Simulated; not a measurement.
# Cost against accuracy in the optics of TaVTe2N2 (model structure)

Aim: to see which settings the spectrum of TaVTe2N2 (model structure) depends on, and what each costs. The cell was made here by substitution or stacking, whether or not such a phase is known.

Main program and level: unnamed code; DFT, PBE+U, plane-wave PAW, default files, scalar-relativistic, independent-particle optical response without local fields.

## Step 1: The structure

The cell holds 6 atoms: 1 Ta, 2 Te, 1 V and 2 N. Its edges and angles: a = 3.501 Å, b = 3.501 Å, c = 35.011 Å, α = 90.0°, β = 90.0°, γ = 90.0°. The Ta of the upper face replaced by V in a single layer of TaTeN. Vacuum lies along c. The height across the vacuum is the one that the program set for its solve, not the one typed.

## Step 2: Relaxation

The structure was built or cut out here, so it is relaxed before any spectrum is computed.

This step: DFT, PBE+U, plane-wave PAW, default files, scalar-relativistic, relaxation.

input.yaml reads:

```yaml
crystal:
  lattice:
    - [3.50120048, 0.0, 0.0]
    - [0.0, 3.50120048, 0.0]
    - [0.0, 0.0, 21.72112395]
  atoms:
    - { symbol: Ta, position: [0.0, 0.0, 0.45096769] }
    - { symbol: Te, position: [0.5, 0.5, 0.37096329] }
    - { symbol: Te, position: [0.0, 0.0, 0.62903671] }
    - { symbol: V, position: [0.5, 0.5, 0.54903231], spin: 2.0 }
    - { symbol: "N", position: [0.5, 0.0, 0.5] }
    - { symbol: "N", position: [0.0, 0.5, 0.5] }
  periodic: [true, true, false]
magnetization:
  spin_polarized: true
kpoints:
  mp_grid: { grid: [8, 8, 1] }
scf:
  occupations: { method: fermi_dirac, width: 0.05 }
hamiltonian:
  xc: pbe
  pseudopotentials: { kind: paw }
  hubbard: [{ species: V, l: d, u_eff: 3.25 }]
output:
  forces: true
  stress: true
relax:
  f_tol: 0.02
  max_steps: 50
  cell: {}
```

Run with:

```sh
$ dft run input.yaml --threads 4 --pin off --max-ram 8192MiB --backend cpu --events-out ev --progress --plain --runs-dir out
```

Numbers of over 12 decimals in the logs are rounded to 6 here.

The program printed:

```text
[...]
cell:  # Å, volume = 434.9738 Å³
    - [3.524743, 0, 0]
    - [0, 3.524743, 0.0]
    - [0, 0.0, 35.011289]
  atoms:
    - { symbol: Ta, position: [0, 0, 0.281631] }
    - { symbol: Te, position: [0.5, 0.5, 0.223899] }
    - { symbol: Te, position: [0, 0, 0.398440] }
    - { symbol: V, position: [0.5, 0.5, 0.338689] }
    - { symbol: N, position: [0.5, 0, 0.309276] }
    - { symbol: N, position: [0, 0.5, 0.309276] }
[key lines of the parts left out:]
SCF converged after 14 iterations
Magnetization: 1.7527 μB (34.8763 up, 33.1237 down)
Free energy (F): -27572.467250 eV
Fermi energy:    -5.172366 eV
P = ½ c Tr σ = 0.0402 N/m
```

Wall time 2.1 min (4 threads of Intel Xeon Platinum 8559C (Emerald Rapids), shared host); peak memory 1.4 GiB; 7.1 min of CPU time.

With the open boundary the program solves in a cell lengthened to 35.0 Å along the normal; volumes below are of that cell.

The steps of the relaxation:

```
step  energy less that of the first step (eV)  largest force component (eV/Å)  volume (Å³)
   1                                   0.0000                          1.9500       429.18
   2                                  -0.2977                          0.4138       432.75
   3                                  -0.3358                          0.1086       433.16
   4                                  -0.3404                          0.0302       434.33
   5                                  -0.3404                          0.0157       434.97
  6*                                  -0.3425                          0.0156       434.97
  6*                                  -0.3425                          0.0156       434.97
```

Relaxation steps marked * repeat the geometry before them on a plane-wave basis chosen anew for their cell, so energy and pressure can jump there.

Forces are held to the 8 operations that the run works with; a distortion that breaks them can't arise in this run.

```
cell as run  before  after  change
      a (Å)   3.501  3.525  +0.7 %
      b (Å)   3.501  3.525  +0.7 %
```

The atoms that moved most (Å, along periodic axes as changes of fractional coordinates times the final cell, across vacuum about the mean position):

```
atom     dx     dy      dz  length
 Te3  0.000  0.000   0.287   0.287
 Te2  0.000  0.000  -0.219   0.219
  V4  0.000  0.000  -0.068   0.068
 Ta1  0.000  0.000   0.065   0.065
  N5  0.000  0.000  -0.032   0.032
  N6  0.000  0.000  -0.032   0.032
```

Final coordinates:

```xyz
6
Lattice="3.5247 0.0000 0.0000 0.0000 3.5247 0.0000 0.0000 0.0000 35.0113" Properties=species:S:1:pos:R:3
Ta    0.0000    0.0000    9.8603
Te    1.7624    1.7624    7.8390
Te    0.0000    0.0000   13.9499
V     1.7624    1.7624   11.8579
N     1.7624    0.0000   10.8281
N     0.0000    1.7624   10.8281
```

The relaxation ends with a largest force component of 0.016 eV/Å.

## Step 3: Spectrum

With the density converged, the vertical transitions are summed over the zone.

This step: DFT, PBE+U, plane-wave PAW, default files, scalar-relativistic, independent-particle optical response without local fields.

input.yaml reads:

```yaml
crystal:
  lattice:
    - [3.5247432734, 0.0, 0.0]
    - [0.0, 3.5247432734, 0.0]
    - [0.0, 0.0, 35.011289488]
  atoms:
    - { symbol: Ta, position: [0.0, 0.0, 0.2816313447] }
    - { symbol: Te, position: [0.5, 0.5, 0.2238986289] }
    - { symbol: Te, position: [0.0, 0.0, 0.3984397868] }
    - { symbol: V, position: [0.5, 0.5, 0.3386889362], spin: 2.0 }
    - { symbol: "N", position: [0.5, 0.0, 0.3092757908] }
    - { symbol: "N", position: [0.0, 0.5, 0.3092757908] }
  periodic: [true, true, false]
magnetization:
  spin_polarized: true
kpoints:
  mp_grid: { grid: [10, 10, 1] }
scf:
  occupations: { method: fermi_dirac, width: 0.1 }
hamiltonian:
  xc: pbe
  pseudopotentials: { kind: paw }
  hubbard: [{ species: V, l: d, u_eff: 3.25 }]
output:
  optics:
    e_range: [0, 10]
    de: 0.05
    sigma: 0.1
    drude_damping: 0.1
    nscf_kmesh: { grid: [14, 14, 1] }
    bands: { spectra_wanted_up_to: 10 }
```

The program printed:

```text
[...]
Crystal: 6 atoms, lattice volume = 447.528 Å³
Basis set: ecut = 420 eV, 8709 PW (Γ)
Bands: 42, of which v1, the nominal top of the filled ones, is band 34 counted from 1 (33 counted from 0)
[...]
k-points: 21 of 100
[...]
SCF 1 converged in 30 iterations: F = -27572.524223 eV  dr2 = 7.29e-12
[...]
SCF converged after 30 iterations
Magnetization: 1.7595 μB (34.8798 up, 33.1202 down)
[...]
Free energy (F): -27572.524223 eV
[...]
Fermi energy:    -5.105462 eV
[...]
(head of the table of spectra)
# intraband_term = drude
# n_periodic_directions = 2
# eps1_interband_at_0(xx yy zz xy xz yz) = 38.241222 38.241222 4.392414 0.000000 0.000000 0.000000
# eps1_interband_at_0_completed(xx yy zz) = 38.281483 38.281483 4.432606
# k_sum = mesh_cells
# eps2_relative_error = 0.0011
# drude_weight_relative_error = 0.0084
# eps1_interband_at_0_relative_error = 0.0049
# f_sum_interband_n_eff(xx yy zz) = 34.538414 34.538414 37.173252
# f_sum_interband_n_eff_momentum_only(xx yy zz) = 26.026782 26.026782 28.145080
# fermi_ev = -5.119891
# fermi_mp_grid = 14 14 1
# fermi_mp_shift = 0 0 0
# occupation_method = fermi_dirac
# smearing_width_ev = 1e-1
# drude_damping_ev = 1e-1
# drude_plasma_energy_squared_ev2(xx yy zz xy xz yz) = 9.950023 9.950023 0.000000 0.000000 0.000000 0.000000
# drude_plasma_energy_ev(xx yy zz) = 3.154366 3.154366 0.000000
# f_sum_intraband_n_eff(xx yy zz) = 3.229462 3.229462 0.000000
# f_sum_n_eff(xx yy zz) = 37.767876 37.767876 37.173252 of n_electrons = 68.000000
```

The job ended after 8.5 min (4 threads; peak memory 4.3 GiB; 20 min of CPU time).

Read-outs, printed or worked out from the files:

```
magnetization                                       : 1.760 μB
absolute magnetization                              : 2.454 μB
site moments                                        : 0.03832, -5.53e-4, -0.1392, 1.530, -0.07046, -0.07046 μB
strongest absorbance peak                           : 4.394 eV
peak absorbance                                     : 19.39 %
bands summed                                        : 99
spectra valid up to                                 : 17.88 eV
program's estimate of the k-sum error in Im epsilon : 0.11 %
electrons in the f-sum                              : 37.77
```

The absorbance of the free sheet, E ∥ x or y has structure finer than the step of the table below, so its rows give means over 0.5 eV, whole bins alone (the curve runs from 0.3 to 10 eV). Peaks (eV: height): 1.30: 8.27, 3.10: 18.3, 4.40: 19.4, 6.05: 15.1, 7.40: 16.2, 8.60: 16.0.

The absorbance of the free sheet, E ∥ x or y by photon energy; means over each step:

photon energy (eV), absorbance of the free sheet, E ∥ x or y (%) and a bar from the least value:
```
      1.0        5.0 
      1.5        7.0 ####
      2.0        7.8 ######
      2.5        8.2 #######
      3.0       14.5 #####################
      3.5       16.5 #########################
      4.0       16.1 ########################
      4.5       18.6 ##############################
      5.0       16.0 ########################
      5.5       13.7 ###################
      6.0       13.8 ###################
      6.5       13.1 ##################
      7.0       13.9 ####################
      7.5       15.4 #######################
      8.0       14.0 ####################
      8.5       15.2 ######################
      9.0       13.6 ###################
      9.5       12.5 #################
```

## Step 4: Uniaxial strain, x +6.0 %

How does the response follow a deformation of the cell?

The cell differs from the one that the last finished run ended in (a 3.525 → 3.736 Å).

Changes to input.yaml since step 3:

```diff
@@ -2,3 +2,3 @@
   lattice:
-    - [3.5247432734, 0.0, 0.0]
+    - [3.7362278698, 0.0, 0.0]
     - [0.0, 3.5247432734, 0.0]
@@ -16,3 +16,3 @@
 kpoints:
-  mp_grid: { grid: [10, 10, 1] }
+  mp_grid: { grid: [9, 10, 1] }
 scf:
```

The program printed:

```text
Warning: crystal.periodic: the lattice vector that does not repeat stood 0.000° off the slab's normal, 35.011 Å along it as the deck builds it. The run solves the slab on a vector along the normal, 36.022 Å long, with every atom where it was (on the deck's vector they left 28.90 Å outside them, and the widest stretch free of ions among them is 2.09 Å). A fractional position that the run reports is one of the run's ce [...]
crystal.periodic: the lattice vector that does not repeat stood 0.000° off the slab's normal, 35.011 Å along it as the deck builds it. The run solves the slab on a vector along the normal, 36.022 Å long, with every atom where it was (on the deck's vector they left 28.90 Å outside them, and the widest stretch free of ions among them is 2.09 Å). A fractional position that the run reports is one of the run's cell, which [...]
Ta: projections on atomic orbitals take those of the free atom [Kr 4d10 4f14] 5s2 5p6 5d3 6s2, of charge +0.00 (hamiltonian.pseudopotentials.projection_atoms); the dataset's partial waves leave at most 6.0e-5 of an orbital's norm unspanned inside its sphere
Te: projections on atomic orbitals take those of the free atom [Kr] 4d10 5s2 5p4, of charge +0.00 (hamiltonian.pseudopotentials.projection_atoms); the dataset's partial waves leave at most 7.8e-6 of an orbital's norm unspanned inside its sphere
V: projections on atomic orbitals take those of the free atom [Ne] 3s2 3p6 3d3 4s2, of charge +0.00 (hamiltonian.pseudopotentials.projection_atoms); the dataset's partial waves leave at most 5.8e-7 of an orbital's norm unspanned inside its sphere
N: projections on atomic orbitals take those of the free atom [He] 2s2 2p3, of charge +0.00 (hamiltonian.pseudopotentials.projection_atoms); the dataset's partial waves leave at most 9.3e-9 of an orbital's norm unspanned inside its sphere
Engine: dft, x86_64-unknown-linux-gnu
Pseudopotentials: kind: paw
Pseudopotential: Ta, paw, valence charge 13, recommended cutoff 420 eV (normal), Ta.paw
Pseudopotential: Te, paw, valence charge 16, recommended cutoff 420 eV (normal), Te.paw
Pseudopotential: V, paw, valence charge 13, recommended cutoff 420 eV (normal), V.paw
Pseudopotential: N, paw, valence charge 5, recommended cutoff 420 eV (normal), N.paw
Functional definition: PBE
  parameter kappa = 0.804
  parameter beta = 0.066725
  exchange = pbe_x(kappa = kappa, mu = beta*pi^2/3)
  correlation = pbe_c(beta = beta)
Crystal: 6 atoms, lattice volume = 474.380 Å³
Basis set: ecut = 420 eV, 9295 PW (Γ)
Bands: 42, of which v1, the nominal top of the filled ones, is band 34 counted from 1 (33 counted from 0)
Symmetry: 4 space group operations
Space group: Pmm2 (ITA 25), of the structure as read, at distance tolerance 7.8e-5 Å
Magnetic group: BNS 25.57 (UNI 155), of the structure as read, at distance tolerance 7.8e-5 Å
k-points: 30 of 90
[...]
SCF iter   4: F=—  HF=-27572.565381 eV  |F-HF|=—  |Δ(HF+E_count)|=    5.08e0  Δρ=1.02e-2 (↑1.02e-2 ↓7.92e-3)  dr2=2.20e1  dr2_m=3.36e-2  M=1.485 μB ∫|m|=2.635 μB  β_m=1.00  ethr=3.10e-3  ⟨swp⟩=6.2  Hψ=7621  notcnv=0  defer=8
SCF iter   5: F=—  HF=-27572.584735 eV  |F-HF|=—  |Δ(HF+E_count)|=   1.94e-2  Δρ=8.97e-3 (↑8.97e-3 ↓7.13e-3)  dr2=1.75e1  dr2_m=2.66e-2  M=1.700 μB ∫|m|=2.839 μB  β_m=1.00  ethr=3.10e-3  ⟨swp⟩=5.1  Hψ=5160  notcnv=0  defer=20
SCF iter   6: F=—  HF=-27572.145755 eV  |F-HF|=—  |Δ(HF+E_count)|=   4.39e-1  Δρ=3.82e-3 (↑3.82e-3 ↓3.17e-3)  dr2=8.61e-1  dr2_m=2.91e-3  M=1.724 μB ∫|m|=2.769 μB  β_m=0.30  ethr=3.10e-3  ⟨swp⟩=4.4  Hψ=5230  notcnv=0  defer=23
SCF iter   7: F=—  HF=-27572.176482 eV  |F-HF|=—  |Δ(HF+E_count)|=   3.07e-2  Δρ=3.03e-3 (↑3.03e-3 ↓1.84e-3)  dr2=2.15e-1  dr2_m=3.08e-3  M=1.720 μB ∫|m|=2.787 μB  β_m=1.00  ethr=1.27e-3  ⟨swp⟩=3.5  Hψ=4335  notcnv=0  defer=38
SCF iter   8: F=—  HF=-27572.219474 eV  |F-HF|=—  |Δ(HF+E_count)|=   4.30e-2  Δρ=2.23e-3 (↑2.23e-3 ↓8.36e-4)  dr2=1.11e-1  dr2_m=7.27e-3  M=1.641 μB ∫|m|=2.680 μB  β_m=0.30  ethr=3.16e-4  ⟨swp⟩=3.4  Hψ=4494  notcnv=0  defer=39
SCF iter   9: F=—  HF=-27572.243742 eV  |F-HF|=—  |Δ(HF+E_count)|=   2.43e-2  Δρ=1.13e-3 (↑1.13e-3 ↓3.76e-4)  dr2=4.00e-3  dr2_m=1.82e-3  M=1.683 μB ∫|m|=2.680 μB  β_m=1.00  ethr=1.64e-4  ⟨swp⟩=1.9  Hψ=3369  notcnv=0  defer=40
SCF iter  10: F=—  HF=-27572.264373 eV  |F-HF|=—  |Δ(HF+E_count)|=   2.06e-2  Δρ=5.54e-4 (↑5.54e-4 ↓2.11e-4)  dr2=6.33e-4  dr2_m=3.14e-4  M=1.699 μB ∫|m|=2.661 μB  β_m=1.00  ethr=5.88e-6  ⟨swp⟩=2.9  Hψ=5060  notcnv=0  defer=41
[...]
spin-set hold released at iteration 12 (site moments contracting): the magnetisation degrees of freedom join the quasi-Newton model from the next iteration; the mixer history was flushed
[...]
SCF iter  32: F=—  HF=-27572.303404 eV  |F-HF|=—  |Δ(HF+E_count)|=  1.38e-10  Δρ=1.64e-7 (↑1.64e-7 ↓1.39e-7)  dr2=5.77e-9  dr2_m=3.90e-11  M=1.744 μB ∫|m|=2.548 μB  β_m=0.23  ethr=1.00e-12  ⟨swp⟩=3.0  Hψ=3801  notcnv=0  defer=42
SCF iter  33: F=—  HF=-27572.303404 eV  |F-HF|=—  |Δ(HF+E_count)|=  8.73e-11  Δρ=8.70e-8 (↑8.70e-8 ↓5.74e-8)  dr2=6.13e-10  dr2_m=1.68e-11  M=1.744 μB ∫|m|=2.548 μB  β_m=0.44  ethr=1.00e-12  ⟨swp⟩=2.3  Hψ=3330  notcnv=0  defer=42
SCF iter  34: F=—  HF=-27572.303404 eV  |F-HF|=—  |Δ(HF+E_count)|=  1.02e-10  Δρ=7.68e-8 (↑7.68e-8 ↓3.74e-8)  dr2=5.34e-11  dr2_m=5.41e-12  M=1.744 μB ∫|m|=2.548 μB  β_m=0.41  ethr=1.00e-12  ⟨swp⟩=2.0  Hψ=3111  notcnv=0  defer=42
SCF iter  35: F=—  HF=-27572.303404 eV  |F-HF|=—  |Δ(HF+E_count)|=  8.73e-11  Δρ=5.57e-8 (↑5.57e-8 ↓4.02e-8)  dr2=4.60e-10  dr2_m=1.79e-12  M=1.744 μB ∫|m|=2.548 μB  β_m=0.31  ethr=1.00e-12  ⟨swp⟩=2.3  Hψ=3335  notcnv=0  defer=42  recentre
SCF iter  36: F=—  HF=-27572.303404 eV  |F-HF|=—  |Δ(HF+E_count)|=  1.24e-10  Δρ=1.67e-8 (↑1.67e-8 ↓1.29e-8)  dr2=1.65e-11  dr2_m=4.69e-13  M=1.744 μB ∫|m|=2.548 μB  β_m=0.30  ethr=1.00e-12  ⟨swp⟩=2.0  Hψ=3165  notcnv=0  defer=42
SCF iter  37: F=-27572.303404 eV  HF=-27572.303404 eV  |F-HF|=7.28e-11  |Δ(HF+E_count)|=  3.64e-11  Δρ=7.66e-9 (↑7.49e-9 ↓7.66e-9)  dr2=1.18e-12  dr2_m=1.48e-13  M=1.744 μB ∫|m|=2.548 μB  ethr=1.00e-12  ⟨swp⟩=10.8  Hψ=9276  notcnv=0
SCF 1 converged in 37 iterations: F = -27572.303404 eV  dr2 = 1.18e-12
[...]
NSCF: frozen V_eff on 64 k-points
```

Run time: 25 min. Hardware: 4 threads; peak memory 5.3 GiB.

In the SCF lines HF is the Harris–Foulkes energy and dr2 the Hartree energy of the density residual, in eV; the loop may stop once dr2 is under the threshold and the program's other checks hold. Hψ counts applications of the Hamiltonian.

The run was cut off at the time limit after its SCF cycle had converged; no result of it is taken.

(Part 1 of 2 ends here.)

[Logs are printed without paths, hosts, clocks, repeated set-up lines and the standing remarks that a program may print on its own settings, such as how far it seeks lower states.]

[Hosts, paths, dates, database ids (printed as entryN), source tags and the programs' standing remarks are cut or masked in the printed files.]
